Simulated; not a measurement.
# Charge state 0 of V_Al-V_N in AlN (F-43m), part 2 of 2

How does the lattice of AlN (F-43m) respond to V_Al-V_N at charge 0, and which states lie at the filling edge? The model is a cell of 54 host atoms with 1 Al and 1 N taken out.

Plane-wave PAW DFT, r2SCAN; relaxation and single points of a defect supercell.

So far: The starting structure; Geometry, r2SCAN.

## Step 3: Levels and charges at this geometry

Level of this step: plane-wave PAW DFT, r2SCAN; single point of a neutral defect supercell on the structure relaxed with r2SCAN; PAW set soft_1.

The relaxed structure is kept and the sampling changed to a 2×2×2 shifted mesh. This run also reports how far each state near the gap is spread.

The sampling is now a 2×2×2 shifted mesh.

File q0.point/input.yaml:

```yaml
crystal:
  checkpoint: "../q0.relax.run"
  host: checkpoint
basis:
  ecutwfc: 500
  xc_grid: 2
hamiltonian:
  xc: r2scan
  pseudopotentials: { kind: paw, paw: { folder: soft_1 } }
kpoints:
  mp_grid: { grid: [2, 2, 2], shift: [0.5, 0.5, 0.5] }
scf:
  occupations: { method: fermi_dirac, width: 0.01 }
  max_iter: 80
output:
  forces: true
  eigenvalues: true
  charged_corrections:
    epsilon: 4.64
    static_epsilon: 8.51
    defect_position: [0.375, 0.541667, 0.708333]
  eigenstates: { localisation: true }
  populations: true
  band_densities: [{ bands: [v1, v1] }, { bands: [c1, c1] }]
  write_density: true
  write_potential: true
  volumetric_format: npy
checkpoint:
  read: "../q0.relax.run"
  write: "../q0.point.run"
  compress: false
  write_wavefunctions: false
  write_every: 100000
```

On the command line:

```
> dft run input.yaml --threads 4 --pin off --max-ram 7536MiB --backend cpu --events-out ev --progress --plain --runs-dir out
```

Numbers of over 12 decimals in the logs are rounded to 6 here.

The program printed:

```text
[...]
crystal.checkpoint: the structure is that of <dir>, a `relax` run, at its step 16: its result, under r2scan at a charge of 0 e; 52 atoms read, 0 with a starting moment; crystal.structure_sha256 for this input is
[...]
Crystal: 52 atoms, lattice volume = 563.102 Å³
Basis set: ecut = 500 eV, 14331 PW (Γ), exchange–correlation on 144×144×144 points (8 copies of the dense FFT grid, shifted against one another)
Bands: 156, of which v1, the nominal top of the filled ones, is band 104 counted from 1 (103 counted from 0)
Symmetry: 1 space group operations
[...]
k-points: 4 of 8 (time reversal used)
[...]
Stability of the state it starts from, as read at its close in the unpolarized treatment: not read negative (Ritz values of 1 − χ₀K, real part plus size of imaginary part, from 1.1 to 2.9, by its mixing steps under no symmetry)
[...]
SCF iter   8: F=-24131.250266 eV  HF=-24131.250266 eV  |F-HF|=1.27e-9  |Δ(HF+E_count)|=   1.32e-7  Δρ=2.39e-6  dr2=3.32e-8  dr2_τ=2.12e-9  ethr=4.81e-11  ⟨swp⟩=20.5  Hψ=5375  notcnv=0
SCF 1 converged in 8 iterations: F = -24131.250266 eV  dr2 = 3.32e-8
[...]
SCF converged after 8 iterations
Free energy (F): -24131.250266 eV
[...]
Internal energy: -24131.250266 eV  (E = F + TS)
E sigma→0 (E₀):  -24131.250266 eV
Fermi energy:    8.160102 eV
[...]
--- Forces (eV/Å), atoms counted from 1 ---
  atom   1  Al     0.02270011     0.05048804     0.06560976
  atom   2  N     -0.01967716    -0.03073066    -0.04066816
  [... 10 atoms left out ...]
  atom  13  Al     0.07487734     0.13779589     0.00413173
  [... 3 atoms left out ...]
  atom  17  Al    -0.04279063    -0.00687713    -0.04973533
  atom  18  N     -0.14402777     0.04924210     0.01765363
  [... 6 atoms left out ...]
  atom  25  Al     0.04428476     0.03140377     0.05989498
  [... 3 atoms left out ...]
  atom  29  Al     0.04438617     0.05938759     0.04622973
  atom  30  Al    -0.02379330    -0.00804615     0.16407849
  [... 2 atoms left out ...]
  atom  33  N      0.03200394     0.04352410    -0.13871467
  atom  34  N     -0.11652558    -0.14791778    -0.10584840
  [... 10 atoms left out ...]
  atom  45  Al     0.05600488     0.03316532     0.04547180
  [... 5 atoms left out ...]
  atom  51  Al     0.16247452    -0.01445554    -0.02736632
  [... 1 atom left out ...]
  max |Σ_I F_I| component: 3.09e-2 eV/Å
--- Band table (eV) ---
[...]
[... further k-points left out ...]
--- Löwdin populations: 52 sites ---
  site symbol       q [e]
     0     Al      1.8868
     1      N      6.0481
  [... 10 atoms left out ...]
    12     Al      1.8890
  [... 3 atoms left out ...]
    16     Al      1.8895
    17      N      6.0686
  [... 6 atoms left out ...]
    24     Al      1.8634
  [... 3 atoms left out ...]
    28     Al      1.8647
    29     Al      1.8884
  [... 2 atoms left out ...]
    32      N      6.0684
    33      N      6.0606
  [... 10 atoms left out ...]
    44     Al      1.8635
  [... 5 atoms left out ...]
    50     Al      1.8884
  [... 1 atom left out ...]
  spilling = 0.008425 (of n_electrons = 208.000000)
--- Band densities, each state counted as filled ---
  window                                       electrons  max residual (eV)  cut levels
  bands: [v1, v1]                               2.000000             2.2e-9           0
  bands: [c1, c1]                               2.000000             1.2e-4           0
```

Run time: 44 s. Hardware: 4 threads of Arm Neoverse V1, shared host; peak memory 2.4 GiB.

Reading the cycles: dr2 is the Hartree energy of the density residual (eV), the measure of convergence; HF is the Harris–Foulkes estimate of the energy, which meets the free energy F at convergence.

Under r2SCAN at a 2×2×2 shifted mesh the largest force component on this structure is 0.17 eV/Å, so it isn't at rest in these settings.

States next to the filling edge at the first k-point, on the run's own zero (eigenstates.tsv). The participation number counts the atoms that a state is spread over, of 52; bands count from 0.

```
spin  band  energy (eV)  occupation  participation  largest share on  share
both    98        6.127        2.00           13.9               N34   0.21
both    99        6.132        2.00           14.9               N33   0.15
both   100        6.306        2.00            9.7               N34   0.25
both   101        6.479        2.00            6.3               N18   0.24
both   102        7.654        2.00            4.2               N34   0.46
both   103        7.877        2.00            3.8               N33   0.36
both   104        8.426        0.00            9.2              Al45   0.18
both   105       10.987        0.00           34.7              Al29   0.06
both   106       11.206        0.00           33.8              Al25   0.07
both   107       11.239        0.00           26.5              Al29   0.11
both   108       11.558        0.00           30.6              Al29   0.12
```

Under r2SCAN at the first k-point of a 2×2×2 shifted mesh, the highest filled state is spread over 4 of 52 atoms, and the lowest empty one, 0.55 eV above it, is spread over 9 of 52 atoms.

Löwdin populations of the atoms near the centre, and their excess over far atoms of the same element, which can also hold differences between inequivalent host sites (the log counts sites from 0):

```
atom  distance from the centre (Å)  electrons  excess
 N18                          2.51      6.069   0.019
 N33                          2.52      6.068   0.019
 N34                          2.53      6.061   0.011
Al25                          2.67      1.863  -0.022
Al45                          2.67      1.863  -0.022
Al29                          2.69      1.865  -0.021
Al13                          3.21      1.889   0.003
Al30                          3.21      1.888   0.003
```

Smooth density of the highest filled band in the bc plane at fractional x = 0.375, through the centre, with atoms of Al and N within 0.45 Å of it.

Ten steps, logarithmic in the rise over the least value, from '_' (0.00 Å⁻³) to '@' (0.35 Å⁻³), each cell a mean:
```
__________....________________________........______
____________________________________::::::..________
______________________________......::====--..______
____________________________....--==--==++++--::____
__........____________________..--++####++++==--..__
__::::......__________________..::++##@@%%====--::__
__..::..__....__________________..--++%%%%**::::::__
____....__________________________..--++****==..____
____________________________________..::--==--::____
______________________________..::::::::..::::..____
____________________________..::--==++++--::..______
______________________________::==**####**==::..____
______________________________..--++%%@@@@**==::____
____..__________________________..--**@@@@##==::..__
____________________________________::==++==::..____
____________________________________::==****==::..__
____________________________________..--++++++==::__
__________________________________......--====--::..
__________________________________::--::....::::..__
__::::..__________________________..--==--..________
..----..____________________________::++++--..______
__::::____________________________::--====--..______
______......______________________::--++++::________
______........______________________::--==--..______
```
Columns run along b (9.3 Å), rows up along c (9.3 Å). Atoms in or near the plane, at fractional coordinates: Al at (0.00, 0.00), N at (0.09, 0.08), Al at (0.99, 0.34), N at (0.09, 0.42), Al at (0.99, 0.67), N at (0.09, 0.75), Al at (0.32, 0.04), N at (0.42, 0.08), Al at (0.33, 0.33), N at (0.42, 0.41), Al at (0.32, 0.65), Al at (0.67, 0.99), N at (0.75, 0.08), Al at (0.67, 0.33) and more.

Smooth density of the lowest empty band in the bc plane at fractional x = 0.375, through the centre, with atoms of Al and N within 0.45 Å of it.

Ten steps, logarithmic in the rise over the least value, from '_' (0.00 Å⁻³) to '@' (0.12 Å⁻³), each cell a mean:
```
__....::....++######**==::....______________________
__....____--**%%@@@@@@##++::..__..____....__________
....::....==**%%@@@@@@%%##++::......__::--::......::
==::----..==**%%@@@@@@@@##**==::::----::====::..::--
****++##==::**%%@@@@@@@@%%**++--::==**++==++==::--==
**##**%%##--++%%@@@@@@@@%%##++--::--**##**++==--::==
++**++**##++--##@@@@@@@@%%##++--::::==****==--::..--
--==--::++++::++%%@@@@%%%%##++==::__..--==--....__..
..::..__::----::++##%%%%##**++--::____..::::..______
__________::::::..==**##**++==--....__..........____
__________..::::::::--======--::..::::::......______
______________..::==++==::......::--====--::..______
____..__________..--++**==::____..--++**++::..______
____....__________::--++==--..__..::==**++--..______
________________..--++**==....______..::--==--..____
________________..--==++==::__________::==++==::____
..______________..::--====--..________..------::....
--::..__________..::--==--::..__________..::::..::--
++++::__________..--====--::..________________..--==
****==__..........::++++==--..______......____..::==
**##**::----::::::::==**++--..______..::::______::--
--++==****++--::--==++==--::..______..::::..______::
__..++%%%%++--....::++**++::________..::::..________
__..--****==::--==--::--==--..__________..__________
```
Columns run along b (9.3 Å), rows up along c (9.3 Å). Atoms in or near the plane, at fractional coordinates: Al at (0.00, 0.00), N at (0.09, 0.08), Al at (0.99, 0.34), N at (0.09, 0.42), Al at (0.99, 0.67), N at (0.09, 0.75), Al at (0.32, 0.04), N at (0.42, 0.08), Al at (0.33, 0.33), N at (0.42, 0.41), Al at (0.32, 0.65), Al at (0.67, 0.99), N at (0.75, 0.08), Al at (0.67, 0.33) and more.

Valence density in the bc plane at fractional x = 0.375, through the centre, with atoms of Al and N within 0.45 Å of it. It is the smooth field of the valence electrons, not physical close to the nuclei.

Ten even steps from '_' (0.0 e/Å³) to '@' (3.1 e/Å³), each cell a mean:
```
______......______________________________....______
____________________________________________________
......____________________________........__________
::----..__________________________..--==--..________
::**%%++::________________________..--####--..______
::++@@@@==..________________________::**%%**--..____
..::++##++::..________________________::==++--..____
__..::----::..__________________________..::::..____
______......________________________________________
____________________________________________________
......__________......______________________________
::----..________..--==::..__________......________..
::**##++::______..==####--..______..--++==..______..
::**@@@@==..____..--##@@##--..____..==##%%++::______
..--**##++::..____..==####==..______::++%%**--..____
__..::----::..______..::--::..______..::====::..____
______......____________....____________........____
____________________________________________________
......__________........__________......____________
::----..________..--==::..________..----::..________
::++##++::______..==####--..______::++%%**::..______
::**@@@@++..____..--##@@##--..____..==@@@@**::______
..--**%%++::..____..==####==..______::++##**--..____
__..::----::..______..::--::..________..::--::..____
```
Columns run along b (9.3 Å), rows up along c (9.3 Å). Atoms in or near the plane, at fractional coordinates: Al at (0.00, 0.00), N at (0.09, 0.08), Al at (0.99, 0.34), N at (0.09, 0.42), Al at (0.99, 0.67), N at (0.09, 0.75), Al at (0.32, 0.04), N at (0.42, 0.08), Al at (0.33, 0.33), N at (0.42, 0.41), Al at (0.32, 0.65), Al at (0.67, 0.99), N at (0.75, 0.08), Al at (0.67, 0.33) and more.

From the caveats of place-levels on the r2SCAN run of this state at a 2×2×2 shifted mesh, each cut to its opening words:

- charge 0: the far atoms show a dipole or second moment of the defect's charge, for which the correction takes or leaves out 2.366 eV: further moments aren't read, and [...]
- charge 0: its displacements don't fall off away from the defect: farther atoms stand 0.023 Å off the host's places

## Step 4: Results

```yaml
charge: 0
total_moment: none, the run has no spin polarisation
energy_gained_in_the_first_finished_relaxation_of_this_state_as_set_up: 2.45 eV, from the randomly displaced start
largest_displacement_from_the_ideal_sites: 0.33 Å
atoms_nearest_to_the_centre: N 2.51, N 2.52, N 2.53, Al 2.67, Al 2.67, Al 2.69 Å
highest_filled_state_at_the_first_k_point: spread over 4 of 52 atoms
lowest_empty_state_at_the_first_k_point: 0.55 eV above it, spread over 9 of 52 atoms
```

In words: At charge 0 the cell relaxes by 2.45 eV from its start (a figure that depends in part on that start) in its first finished relaxation; after the last one (r2SCAN) atoms stand up to 0.33 Å from the ideal sites; at the first k-point the highest filled state is spread over 4 of 52 atoms and the lowest empty one lies 0.55 eV above it. place-levels (r2SCAN) holds charge 0 at 0 μB (lowest) and 2 μB (0.00 eV over the lowest), and puts (+1/0) at 1.40 eV and (0/−1) at 1.87 eV above the valence top, with a gap of 3.92 eV. The energy fell by 2.454 eV from the randomly displaced start; against the sites as typed, Al29 ends farthest off, by 0.33 Å, once the mean shift is taken out. Limits: r2SCAN makes the gap too small and tends to spread out bound carriers; force components of up to 0.17 eV/Å remain in a run at the final settings.

[Logs are printed without paths, hosts, clocks, repeated set-up lines and the standing remarks that a program may print on its own settings, such as how far it seeks lower states.]

[Hosts, paths, dates, database ids (printed as entryN), source tags and the programs' standing remarks are cut or masked in the printed files.]

[A defect's name tells the site on which it was built; relaxed atoms can leave that site.]

[For some hosts the program warned that the k-mesh of the response run may be too coarse for force constants and the static dielectric constant; such warnings are not shown here.]
